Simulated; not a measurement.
# Beyond Born charges in BN

How large are the quadrupole terms of the long-range electron–phonon coupling in BN? The cell was relaxed beforehand at this level; its volume lies 5.4 % under that of the starting entry.

Calculated with an electronic-structure code; DFT LDA, scalar-relativistic, plane waves, norm-conserving pseudopotentials.

The experiments to compare with:

For BN, rhombohedral, ABC stacking (reference rBN powder), “Distinguishing different stackings in layered materials via luminescence spectroscopy” (2023, arxiv:2305.17554) gives, by Raman spectroscopy: Raman mode (A1 mode, weak, inactive in hBN) 790 cm⁻¹ [weak line, needs long integration times]; Raman mode (dominant high-frequency Raman peak) 1366 cm⁻¹.

## (1) Starting point

It takes space group R3m (No. 160, trigonal). Conventional cell: a = 2.489 Å, b = 2.489 Å, c = 9.678 Å, α = 90.00°, β = 90.00°, γ = 120.00°. Nearest to B lie 3 N at 1.44 Å. Nearest to N lie 3 B at 1.44 Å. Farther neighbours and most contacts between anions are not listed.

As a file:

```cif
data_structure
_symmetry_space_group_name_H-M 'R3m:H'
_symmetry_Int_Tables_number 160
_cell_length_a 2.4888
_cell_length_b 2.4888
_cell_length_c 9.6782
_cell_angle_alpha 90.000
_cell_angle_beta 90.000
_cell_angle_gamma 120.000
_cell_volume 51.92
loop_
_atom_site_label
_atom_site_type_symbol
_atom_site_symmetry_multiplicity
_atom_site_Wyckoff_symbol
_atom_site_fract_x
_atom_site_fract_y
_atom_site_fract_z
_atom_site_occupancy
B1 B 3 a 0.66667 0.33333 0.33307 1
N1 N 3 a 0.00000 0.00000 0.33269 1
```

## (2) Tighter thresholds

The runs that follow take small differences, which need a base closer to rest than an ordinary relaxation gives.

input.yaml

```yaml
crystal:
  lattice:
    - [1.2444146746, 0.718462988, 3.2260509342]
    - [-1.2444146746, 0.718462988, 3.2260509342]
    - [0.0, -1.4369264542, 3.2260508277]
  atoms:
    - { symbol: B, position: [0.0002616261, 0.0002616261, 0.0002616261] }
    - { symbol: "N", position: [0.6673053739, 0.6673053739, 0.6673053739] }
kpoints:
  mp_grid: { grid: [12, 12, 12] }
hamiltonian:
  xc: lda
  pseudopotentials: { kind: nc }
scf:
  occupations: { method: fixed }
output:
  forces: true
  stress: true
  eigenvalues: true
relax:
  adjacent_minimum: "off"
  f_tol: 0.001
  max_steps: 60
  cell: { stress_tol: 0.01 }
```

Command:

```bash
dft run input.yaml --threads 4 --pin off --max-ram 9216MiB --backend cpu --events-out ev --progress --plain --runs-dir out
```

Numbers of over 12 decimals in the logs are rounded to 6 here.

What it wrote:

```text
basis.fft_grid_basis auto: the FFT boxes are laid along the combinations [[1, 0, -1], [0, 1, -1], [0, 0, 1]] of the cell's own vectors, 2.489, 2.489 and 3.532 Å long. The dense box has 30×30×40 points. Along the cell's own vectors, as sized, it would have 40×40×40, 1.78 times as many. Of the 6 symmetry operations that the crystal satisfies within crystal.symmetry.tolerance (time reversal apart; of a slab, those that  [...]
Engine: dft, x86_64-unknown-linux-gnu
Pseudopotentials: kind: nc
Pseudopotential: B, nc, valence charge 3, recommended cutoff 1034.032677 eV (normal), B.nc.paw (PseudoDojo's, or run here from an input of PseudoDojo's)
Pseudopotential: N, nc, valence charge 5, recommended cutoff 1142.878222 eV (normal), N.nc.paw (PseudoDojo's, or run here from an input of PseudoDojo's)
Functional definition: SPW92
  exchange = slater_x
  correlation = pw_c
Crystal: 2 atoms, lattice volume = 17.306 Å³
Basis set: ecut = 1142.878222 eV, 1505 PW (Γ), FFT grids on a1−a3, a2−a3, a3
Bands: 8, of which v1, the nominal top of the filled ones, is band 4 counted from 1 (3 counted from 0)
Symmetry: 6 space group operations
Space group: R3m (ITA 160), of the structure as read, at distance tolerance 2.6e-5 Å
k-points: 189 of 1728 (time reversal used)
Non-local potential: B, projectors of the file, l = 0: 2, l = 1: 2
Non-local potential: N, projectors of the file, l = 0: 2, l = 1: 2
Initial density: superposition of atomic densities (chi_scale 0.1, normalization cell, long waves kept (reshape's long-wave potential 0.01 eV rms))
Initial wavefunctions: pseudopotential atomic-orbital guess
Functional: x = slater, c = lda
SCF iter   1: F=—  HF=-366.757098 eV  |F-HF|=—  |Δ(HF+E_count)|=         —  Δρ=1.58e-1  dr2=4.10e0  ethr=3.10e-3  ⟨swp⟩=6.1  Hψ=11009  notcnv=0  defer=366
preconditioner: auto → none  [insulator: Δε(μ)=5.644 eV  Ē_g=19.982 eV  n_scr=2 (ndim 8)  ℏωp=25.2 eV  f_vac=0.000  ε∞_Penn≈2.6]
SCF iter   2: F=—  HF=-365.374336 eV  |F-HF|=—  |Δ(HF+E_count)|=    1.38e0  Δρ=7.00e-2  dr2=4.67e-1  ethr=3.10e-3  ⟨swp⟩=3.0  Hψ=4787  notcnv=0  defer=368
SCF iter   3: F=—  HF=-365.231615 eV  |F-HF|=—  |Δ(HF+E_count)|=   1.43e-1  Δρ=2.23e-2  dr2=5.15e-2  ethr=3.10e-3  ⟨swp⟩=3.1  Hψ=3324  notcnv=0  defer=365
SCF iter   4: F=—  HF=-365.216616 eV  |F-HF|=—  |Δ(HF+E_count)|=   1.50e-2  Δρ=8.14e-3  dr2=6.32e-3  ethr=6.43e-4  ⟨swp⟩=1.8  Hψ=2454  notcnv=0  defer=371
SCF iter   5: F=—  HF=-365.214854 eV  |F-HF|=—  |Δ(HF+E_count)|=   1.76e-3  Δρ=1.13e-3  dr2=1.34e-4  ethr=7.89e-5  ⟨swp⟩=3.4  Hψ=2751  notcnv=0  defer=371
SCF iter   6: F=—  HF=-365.214820 eV  |F-HF|=—  |Δ(HF+E_count)|=   3.39e-5  Δρ=1.25e-4  dr2=1.65e-6  ethr=1.68e-6  ⟨swp⟩=2.2  Hψ=2207  notcnv=0  defer=367
SCF iter   7: F=—  HF=-365.214821 eV  |F-HF|=—  |Δ(HF+E_count)|=   2.12e-7  Δρ=6.99e-6  dr2=2.93e-9  ethr=1.25e-9  ⟨swp⟩=9.0  Hψ=9940  notcnv=0
SCF iter   8: F=-365.214821 eV  HF=-365.214821 eV  |F-HF|=2.94e-11  |Δ(HF+E_count)|=  3.28e-10  Δρ=9.10e-7  dr2=5.63e-11  ethr=3.66e-11  ⟨swp⟩=2.2  Hψ=4825  notcnv=0
SCF 1 converged in 8 iterations: F = -365.214821 eV  dr2 = 5.63e-11
relax step   1: F+E_penalty+E_count = -365.21482053 eV  Δ(F+E_penalty+E_count) = +0.000e0 eV  max|allowed force component| = 2.288e-4 eV/Å  Δτ_max = 0.0000 Å  P = -0.019 GPa  Ω = 17.306 Å³  (8 SCF iters, dr2 threshold 1.00e-7 eV, accepted)
Crystal: 2 atoms, lattice volume = 17.300 Å³
Initial density: handed on by an earlier stage of this run
Initial wavefunctions: those handed on with the density
iter 1 solved again at ethr=7.42e-9 eV; its pass at ethr=3.10e-3 eV (dr2=5.93e-7 eV) is discarded
SCF iter   1: F=—  HF=-365.214822 eV  |F-HF|=—  |Δ(HF+E_count)|=         —  Δρ=4.71e-5  dr2=5.09e-7  ethr=7.42e-9  ⟨swp⟩=2.2  Hψ=11330  notcnv=0
preconditioner: auto → none  [insulator: Δε(μ)=4.064 eV  Ē_g=18.692 eV  n_scr=2 (ndim 8)  ℏωp=25.3 eV  f_vac=0.000  ε∞_Penn≈2.8]
SCF iter   2: F=—  HF=-365.214822 eV  |F-HF|=—  |Δ(HF+E_count)|=   1.60e-7  Δρ=2.19e-5  dr2=5.66e-8  ethr=6.37e-9  ⟨swp⟩=2.6  Hψ=2261  notcnv=0
SCF iter   3: F=—  HF=-365.214822 eV  |F-HF|=—  |Δ(HF+E_count)|=   1.36e-8  Δρ=6.84e-6  dr2=7.64e-9  ethr=7.07e-10  ⟨swp⟩=2.4  Hψ=2204  notcnv=0
SCF iter   4: F=-365.214822 eV  HF=-365.214822 eV  |F-HF|=4.39e-11  |Δ(HF+E_count)|=  8.44e-10  Δρ=1.76e-6  dr2=2.09e-10  ethr=1.12e-11  ⟨swp⟩=5.6  Hψ=10246  notcnv=0
SCF 2 converged in 4 iterations: F = -365.214822 eV  dr2 = 2.09e-10
relax step   2: F+E_penalty+E_count = -365.21482155 eV  Δ(F+E_penalty+E_count) = -1.021e-6 eV  max|allowed force component| = 1.916e-4 eV/Å  Δτ_max = 0.0000 Å  P = -0.008 GPa  Ω = 17.300 Å³  energy of the carried Pulay correction = +5.640e-7 eV  (4 SCF iters, dr2 threshold 8.94e-10 eV, accepted)
Crystal: 2 atoms, lattice volume = 17.295 Å³
iter 1 solved again at ethr=7.70e-9 eV; its pass at ethr=3.10e-3 eV (dr2=6.16e-7 eV) is discarded
SCF iter   1: F=—  HF=-365.214822 eV  |F-HF|=—  |Δ(HF+E_count)|=         —  Δρ=4.81e-5  dr2=5.25e-7  ethr=7.70e-9  ⟨swp⟩=2.1  Hψ=11329  notcnv=0
preconditioner: auto → none  [insulator: Δε(μ)=4.063 eV  Ē_g=18.694 eV  n_scr=2 (ndim 8)  ℏωp=25.3 eV  f_vac=0.000  ε∞_Penn≈2.8]
SCF iter   2: F=—  HF=-365.214822 eV  |F-HF|=—  |Δ(HF+E_count)|=   1.59e-7  Δρ=2.29e-5  dr2=5.99e-8  ethr=6.57e-9  ⟨swp⟩=2.6  Hψ=2250  notcnv=0
SCF iter   3: F=—  HF=-365.214822 eV  |F-HF|=—  |Δ(HF+E_count)|=   1.31e-8  Δρ=7.38e-6  dr2=8.34e-9  ethr=7.48e-10  ⟨swp⟩=2.4  Hψ=2217  notcnv=0
SCF iter   4: F=—  HF=-365.214822 eV  |F-HF|=—  |Δ(HF+E_count)|=  6.66e-10  Δρ=1.82e-6  dr2=2.20e-10  ethr=1.04e-10  ⟨swp⟩=2.0  Hψ=2061  notcnv=0
SCF iter   5: F=—  HF=-365.214822 eV  |F-HF|=—  |Δ(HF+E_count)|=  6.64e-11  Δρ=1.00e-7  dr2=8.77e-13  ethr=2.75e-12  ⟨swp⟩=1.6  Hψ=1804  notcnv=0
SCF iter   6: F=-365.214822 eV  HF=-365.214822 eV  |F-HF|=2.27e-13  |Δ(HF+E_count)|=  5.68e-14  Δρ=1.60e-8  dr2=1.39e-14  ethr=1.00e-12  ⟨swp⟩=7.3  Hψ=9522  notcnv=0
SCF 3 converged in 6 iterations: F = -365.214822 eV  dr2 = 1.39e-14
relax step   3: F+E_penalty+E_count = -365.21482229 eV  Δ(F+E_penalty+E_count) = -7.433e-7 eV  max|allowed force component| = 6.433e-5 eV/Å  Δτ_max = 0.0000 Å  P = +0.001 GPa  Ω = 17.295 Å³  energy of the carried Pulay correction = +1.145e-6 eV  (6 SCF iters, accepted)
Initial wavefunctions: pseudopotential atomic-orbital guess (no wavefunctions were taken with the density)
iter 1 solved again at ethr=1.07e-8 eV; its pass at ethr=3.10e-3 eV (dr2=8.53e-7 eV) is discarded
SCF iter   1: F=—  HF=-365.214821 eV  |F-HF|=—  |Δ(HF+E_count)|=         —  Δρ=6.74e-7  dr2=3.73e-12  ethr=1.07e-8  ⟨swp⟩=3.9  Hψ=15856  notcnv=0  defer=372
eigensolver tolerance schedule: the retry pair's looser diagonalisation over-reported the residual by 228557.31 of it (diagonalisation noise at 3.67 of the residual, at the tolerance the schedule requests for it); recorded, not acted on — ethr = c·dr2/N_el stays at c = 1.0e-1
preconditioner: auto → none  [insulator: Δε(μ)=4.062 eV  Ē_g=18.694 eV  n_scr=2 (ndim 8)  ℏωp=25.3 eV  f_vac=0.000  ε∞_Penn≈2.8]
SCF iter   2: F=—  HF=-365.214821 eV  |F-HF|=—  |Δ(HF+E_count)|=  1.18e-10  Δρ=3.06e-7  dr2=8.53e-13  ethr=4.66e-14 (applied; sched 1.00e-12)  ⟨swp⟩=4.1  Hψ=3495  notcnv=0  defer=372
SCF iter   3: F=-365.214821 eV  HF=-365.214821 eV  |F-HF|=5.68e-13  |Δ(HF+E_count)|=  2.16e-12  Δρ=1.31e-7  dr2=1.43e-13  ethr=1.00e-12  ⟨swp⟩=10.6  Hψ=9317  notcnv=0
SCF 4 converged in 3 iterations: F = -365.214821 eV  dr2 = 1.43e-13
relax step   4: F+E_penalty+E_count = -365.21482100 eV  Δ(F+E_penalty+E_count) = +1.292e-6 eV  max|allowed force component| = 6.516e-5 eV/Å  Δτ_max = 0.0000 Å  P = +0.001 GPa  Ω = 17.295 Å³  stress off target by 1.55e-3 GPa  SCF on the basis re-selected at this cell (its energy is not comparable with the rows above)  (3 SCF iters)
basis re-selected at this cell: Δ(F+E_penalty+E_count) = +1.292e-6 eV, ΔP = -0.000 GPa vs the last step (what re-selecting the basis moved, of the pressure what is left beyond the Pulay correction that the steps carried, after the strain that the cell walked since its last selection, with what the two solves' SCF thresholds leave and, on support functions, any second-order correction that the steps lacked; it is no m [...]
SCF converged after 3 iterations
Free energy (F): -365.214821 eV
Harris-Foulkes:  -365.214821 eV  (|F-HF|=5.68e-13)
Internal energy: -365.214821 eV  (E = F + TS)
E sigma→0 (E₀):  -365.214821 eV
Fermi energy:    4.846722 eV
--- Per-component energies (eV) ---
  E_band       = -17.933314
  E_kinetic    = 256.909953
  E_local      = -319.596579  (includes V_loc(G=0)·N_el)
  E_nonlocal   = -32.035529
  E_hartree    = 105.243574
  E_xc         = -117.462923
  E_vxc        = -133.698305  (∫ρ·V_xc dr)
  E_ewald      = -258.273317
  E_smearing   = -0.000000  (= −TS)
  E_closure    = -0.000000  (closes the sum)
  Σ components = -365.214821   (vs F -365.214821, Δ=0.00e0)
--- Forces (eV/Å), atoms counted from 1 ---
  atom   1  B      0.00000000    -0.00000000     0.00006516
  atom   2  N      0.00000000     0.00000000    -0.00006517
  max |Σ_I F_I| component: 3.48e-9 eV/Å
--- Stress (GPa, compression-positive) ---
        0.001551       0.000000      -0.000000
        0.000000       0.001551       0.000000
       -0.000000       0.000000      -0.000682
  P = ⅓ Tr σ = 0.0008 GPa (0.008 kbar)
--- Band table (eV; the first three rows and the last of 189) ---
  k-point 0: bands = ["-12.8566", "0.8227", "3.5752", "3.5752", "10.0457", "16.6711", "16.6711", "18.0572"]
  k-point 1: bands = ["-12.7154", "0.9662", "3.0134", "3.3130", "10.3305", "16.6012", "17.2701", "17.5872"]
  k-point 2: bands = ["-12.2992", "1.3691", "1.6199", "2.6747", "11.0795", "16.2270", "16.5865", "18.8955"]
  k-point 188: bands = ["-12.4704", "-1.6714", "3.5486", "3.5486", "15.2507", "16.5698", "16.5698", "17.7398"]
--- Relaxed structure (3 steps of the walk, 3 accepted, 1 SCFs on fresh bases) ---
  F+E_penalty+E_count = -365.21482100 eV   max|allowed force component| = 6.516e-5 eV/Å   (the final SCF, on the basis selected at the relaxed cell)
  cell:  # Å, volume = 17.2949 Å³
    - [1.244393, 0.718450, 3.224132]
    - [-1.244393, 0.718450, 3.224132]
    - [0, -1.436901, 3.224132]
  atoms:
    - { symbol: B, position: [0.000260916, 0.000260916, 0.000260916] }
    - { symbol: N, position: [0.667306, 0.667306, 0.667306] }
```

Run time: 19 s. Hardware: 4 threads of AMD EPYC (Zen 3), shared host; peak memory 0.46 GiB; 69 s of CPU time.

Little changed from the start: no atom moved by 0.005 Å and no cell edge by 0.1 %.

Numbers from this step:

```yaml
free_energy: -365.2148 eV
pressure: 8.07e-4 GPa
energy_per_atom: -182.6074 eV
volume_per_atom: 8.647 Å³/atom
vbm_k: 0, 0.25, -0.3333
cbm_k: 0, -0.5, -0.5
gap_on_the_ground_state_mesh: 4.062 eV
direct_gap_on_the_ground_state_mesh: 4.638 eV
```

(Part 1 of 2 ends here.)

[Launcher and loader lines and one remark on files are left out of these logs.]

[Logs are printed without paths, hosts, clocks, repeated set-up lines and the standing remarks that a program may print on its own settings, such as how far it seeks lower states.]

[Hosts, paths, dates, database ids (printed as entryN), source tags and the programs' standing remarks are cut or masked in the printed files.]
